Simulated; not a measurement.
## FeCuNi: which magnetic order is lowest

Does FeCuNi prefer parallel or opposed moments?

Calculated with an electronic-structure code; LDA; plane-wave spin-polarised DFT, collinear, default PAW files, self-consistent single point.

This is a report of a sequence of runs, with most program output left out.

In doubt: warnings of the run leave room for a lower electronic state (step 6), so energies may not be the lowest and differences between runs may mislead.

## 1. Set-up

Symmetry: P3m1, No. 156, trigonal system. The conventional cell has a = 2.473 Å, b = 2.473 Å, c = 6.176 Å, α = 90.00°, β = 90.00°, γ = 120.00°. Nearest to Fe lie 3 Ni at 2.41 Å and 6 Fe at 2.47 Å and 3 Cu at 2.55 Å. Nearest to Cu lie 6 Cu at 2.47 Å and 3 Ni at 2.55 Å and 3 Fe at 2.55 Å. Ni has 3 Fe at 2.41 Å and 6 Ni at 2.47 Å and 3 Cu at 2.55 Å nearest. Farther neighbours are not listed.

## 2. Order 1, typed as ferro ++

The first start has every moment pointing the same way.

Contents of input.yaml:

```yaml
crystal:
  lattice:
    - [2.472918165, 0.0, 0.0]
    - [-1.2364590825, 2.1416099524, 0.0]
    - [0.0, 0.0, 6.175618]
  atoms:
    - { symbol: Fe, position: [0.0, 0.0, 0.342376], spin: 2.8 }
    - { symbol: Cu, position: [0.33333333, 0.66666667, 0.999859] }
    - { symbol: Ni, position: [0.66666667, 0.33333333, 0.657765], spin: 1.0 }
magnetization:
  spin_polarized: true
kpoints:
  mp_grid: { grid: [16, 16, 6] }
hamiltonian:
  xc: lda
scf:
  occupations: { method: fermi_dirac, width: 0.1 }
checkpoint:
  write: ground.run
  compress: false
  write_wavefunctions: false
  write_every: 100000
```

On the command line:

```
dft run input.yaml --threads 2 --pin off --max-ram 5120MiB --backend cpu --events-out ev --progress --plain --runs-dir out
```

It took 35 s on 2 threads of Arm Neoverse V1, shared host; peak memory 0.55 GiB; 69 s of CPU time.

Site moment by atom:

| atom | site moment (μB) |
| --- | --- |
| Fe1 | 2.18 |
| Cu2 | 0.05 |
| Ni3 | 0.59 |

The run ends ferromagnetic, with moments up to 2.18 μB.

## 3. Run 2 (antiferro q=(0,1/2,1/2) +−+−)

Wavevectors q are in fractions of the reciprocal vectors of the first cell as typed.

Now an order with opposed moments, at the same cutoff and smearing.

The cell is doubled to 6 atoms to hold this order.

input.yaml, the sections that differ from step 2:

```yaml
crystal:
  lattice:
    - [2.472918165, 0.0, 0.0]
    - [-2.472918165, 4.2832199048, 0.0]
    - [-1.2364590825, 2.1416099524, 6.175618]
  atoms:
    - { symbol: Fe, position: [0.0, 0.828812, 0.342376], spin: 2.8 }
    - { symbol: Fe, position: [0.0, 0.328812, 0.342376], spin: -2.8 }
    - { symbol: Cu, position: [0.33333333, 0.833403835, 0.999859] }
    - { symbol: Cu, position: [0.33333333, 0.333403835, 0.999859] }
    - { symbol: Ni, position: [0.66666667, 0.837784165, 0.657765], spin: 1.0 }
    - { symbol: Ni, position: [0.66666667, 0.337784165, 0.657765], spin: -1.0 }
kpoints:
  mp_grid: { grid: [15, 15, 15] }
# magnetization, hamiltonian, scf, checkpoint: as in step 2
```

Run time: 5.6 min. Hardware: 2 threads; peak memory 3.3 GiB.

Residual by cycle:

cycle, log10 residual and a bar from the least value:
```
        1        2.1 ##############################
        2        0.9 ################
        3        0.7 #############
        4        0.7 #############
        5        0.2 #######
        6       -0.4 
        7       -0.3
```

The run was cut off at its time limit.

After 7 cycles the residual stands at 0.48.

## 4. Start 3: antiferro q=(0,0,1/2) +−+−

The density is converged from the given moments; the state reached depends on that start.

This order needs a doubled cell of 6 atoms.

input.yaml, the sections that differ from step 3:

```yaml
crystal:
  lattice:
    - [2.472918165, 0.0, 0.0]
    - [-1.2364590825, 2.1416099524, 0.0]
    - [0.0, 0.0, 12.351236]
  atoms:
    - { symbol: Fe, position: [0.0, 0.0, 0.171188], spin: 2.8 }
    - { symbol: Fe, position: [0.0, 0.0, 0.671188], spin: -2.8 }
    - { symbol: Cu, position: [0.33333333, 0.66666667, 0.4999295] }
    - { symbol: Cu, position: [0.33333333, 0.66666667, 0.9999295] }
    - { symbol: Ni, position: [0.66666667, 0.33333333, 0.3288825], spin: 1.0 }
    - { symbol: Ni, position: [0.66666667, 0.33333333, 0.8288825], spin: -1.0 }
kpoints:
  mp_grid: { grid: [16, 16, 3] }
# magnetization, hamiltonian, scf, checkpoint: as in step 3
```

The job ended after 47 s (2 threads; peak memory 0.72 GiB; 91 s of CPU time).

Site moment by atom:

| atom | site moment (μB) |
| --- | --- |
| Fe1 | 2.17 |
| Fe2 | -2.17 |
| Cu3 | -0.03 |
| Cu4 | 0.03 |
| Ni5 | 0.56 |
| Ni6 | -0.56 |

The run ends antiferromagnetic, with moments up to 2.17 μB, 0.527 meV an atom below the first run in free energy.

## 5. Run 4 (antiferro q=(0,0,1/2) +−−+)

This order needs a doubled cell of 6 atoms.

input.yaml, the sections that differ from step 4:

```yaml
crystal:
  lattice:
    - [2.472918165, 0.0, 0.0]
    - [-1.2364590825, 2.1416099524, 0.0]
    - [0.0, 0.0, 12.351236]
  atoms:
    - { symbol: Fe, position: [0.0, 0.0, 0.171188], spin: 2.8 }
    - { symbol: Fe, position: [0.0, 0.0, 0.671188], spin: -2.8 }
    - { symbol: Cu, position: [0.33333333, 0.66666667, 0.4999295] }
    - { symbol: Cu, position: [0.33333333, 0.66666667, 0.9999295] }
    - { symbol: Ni, position: [0.66666667, 0.33333333, 0.3288825], spin: -1.0 }
    - { symbol: Ni, position: [0.66666667, 0.33333333, 0.8288825], spin: 1.0 }
# magnetization, kpoints, hamiltonian, scf, checkpoint: as in step 4
```

It took 50 s on 2 threads; peak memory 0.72 GiB; 98 s of CPU time.

The run ends antiferromagnetic, with moments up to 2.17 μB; some typed moments turned over, 0.527 meV an atom below the first run in free energy.

## 6. Start 5: antiferro q=(0,1/2,0) +−−+

This order needs a doubled cell of 6 atoms.

This run holds the same structure in another cell (b 2.473 → 4.946 Å, c 12.351 → 6.176 Å).

input.yaml, the sections that differ from step 5:

```yaml
crystal:
  lattice:
    - [2.472918165, 0.0, 0.0]
    - [-2.472918165, 4.2832199048, 0.0]
    - [0.0, 0.0, 6.175618]
  atoms:
    - { symbol: Fe, position: [0.0, 0.0, 0.342376], spin: 2.8 }
    - { symbol: Fe, position: [0.0, 0.5, 0.342376], spin: -2.8 }
    - { symbol: Cu, position: [0.33333333, 0.333333335, 0.999859] }
    - { symbol: Cu, position: [0.33333333, 0.833333335, 0.999859] }
    - { symbol: Ni, position: [0.66666667, 0.166666665, 0.657765], spin: -1.0 }
    - { symbol: Ni, position: [0.66666667, 0.666666665, 0.657765], spin: 1.0 }
kpoints:
  mp_grid: { grid: [16, 8, 6] }
# magnetization, hamiltonian, scf, checkpoint: as in step 5
```

The job ended after 2.4 min (2 threads; peak memory 1.3 GiB; 4.7 min of CPU time).

The run ends antiferromagnetic, with moments up to 1.81 μB; some typed moments fell under 0.15 μB, 35.9 meV an atom above the first run in free energy.

## 7. Order 6, typed as antiferro q=(0,1/2,1/2) +−−+

The cell is doubled to 6 atoms to hold this order.

This run holds the same structure in another cell (c 6.176 → 6.652 Å, α 90.0 → 68.2°, β 90.0 → 100.7°).

input.yaml, the sections that differ from step 6:

```yaml
crystal:
  lattice:
    - [2.472918165, 0.0, 0.0]
    - [-2.472918165, 4.2832199048, 0.0]
    - [-1.2364590825, 2.1416099524, 6.175618]
  atoms:
    - { symbol: Fe, position: [0.0, 0.828812, 0.342376], spin: 2.8 }
    - { symbol: Fe, position: [0.0, 0.328812, 0.342376], spin: -2.8 }
    - { symbol: Cu, position: [0.33333333, 0.833403835, 0.999859] }
    - { symbol: Cu, position: [0.33333333, 0.333403835, 0.999859] }
    - { symbol: Ni, position: [0.66666667, 0.837784165, 0.657765], spin: -1.0 }
    - { symbol: Ni, position: [0.66666667, 0.337784165, 0.657765], spin: 1.0 }
kpoints:
  mp_grid: { grid: [15, 15, 15] }
# magnetization, hamiltonian, scf, checkpoint: as in step 6
```

Run time: 5.6 min. Hardware: 2 threads; peak memory 3.3 GiB.

Residual by cycle:

cycle, log10 residual and a bar from the least value:
```
        1        2.1 ##############################
        2        0.9 ###################
        3        0.7 #################
        4        0.7 #################
        5        0.3 #############
        6       -0.5 #####
        7       -1.1
```

The run was cut off at its time limit.

After 7 cycles the residual stands at 0.080.

## 8. The states side by side

Lowest of the starts tried; no proof of the ground state; «order kept» is no where a typed moment turned over or fell under 0.15 μB. Ranking, by row:

| typed order | final state | order kept | energy over the lowest (meV an atom) | energy (meV a magnetic atom) | largest moment (μB) | net moment (μB a cell) | atoms |
| --- | --- | --- | --- | --- | --- | --- | --- |
| antiferro q=(0,0,1/2) +--+ | antiferromagnetic | no | 0 | 0 | 2.169 | 0 | 6 |
| antiferro q=(0,0,1/2) +-+- | antiferromagnetic | yes | 0 | 0 | 2.169 | 0 | 6 |
| ferro ++ | ferromagnetic | yes | 0.527 | 0.791 | 2.177 | 2.816 | 3 |
| antiferro q=(0,1/2,0) +--+ | antiferromagnetic | no | 36.41 | 54.61 | 1.812 | 0 | 6 |

## 9. Results

| Quantity | Value |
| --- | --- |
| lowest state found | antiferromagnetic (typed antiferro q=(0,0,1/2) +−−+) |
| largest site moment in that state | 2.17 μB |
| net moment a cell in that state | 0 μB |
| next state | ferromagnetic, 0.791 meV a magnetic atom higher |

**Reading.** Of the runs that finished, the antiferromagnetic state from the start «antiferro q=(0,0,1/2) +−−+» lies lowest, with moments up to 2.17 μB, 0.79 meV a magnetic atom below the next, a ferromagnetic state. The two lowest states lie so close that the mesh, the functional or spin–orbit coupling could swap them. 2 of 4 starts lost or turned typed moments, so their energies belong to the state reached, not the one typed. Not in the ranking, since the run did not finish: «antiferro q=(0,1/2,1/2) +−+−» and «antiferro q=(0,1/2,1/2) +−−+». These are free energies at a smearing of 0.1 eV.

What this leaves open: Only free energies at a smearing of 0.1 eV are compared; with states at the Fermi level the differences shift at zero width. Only the starts of this study were tried, which is no proof of the ground state: further patterns and wavevectors are not in the ranking. The cell is a computed entry of a database, at its computed volume; whether it is the phase that this substance takes at low temperature was not checked, so the results belong to this structure alone.

[Logs and program files are shortened in this print: banners, set-up blocks, solver, clock and traceback lines can be left out without a mark of their own.]

[Logs are printed without paths, hosts, clocks, repeated set-up lines and the standing remarks that a program may print on its own settings, such as how far it seeks lower states.]

[Hosts, paths, dates, database ids (printed as entryN), source tags and the programs' standing remarks are cut or masked in the printed files.]

[Where a cell is said to come from a database of computed structures, the database is the Materials Project.]
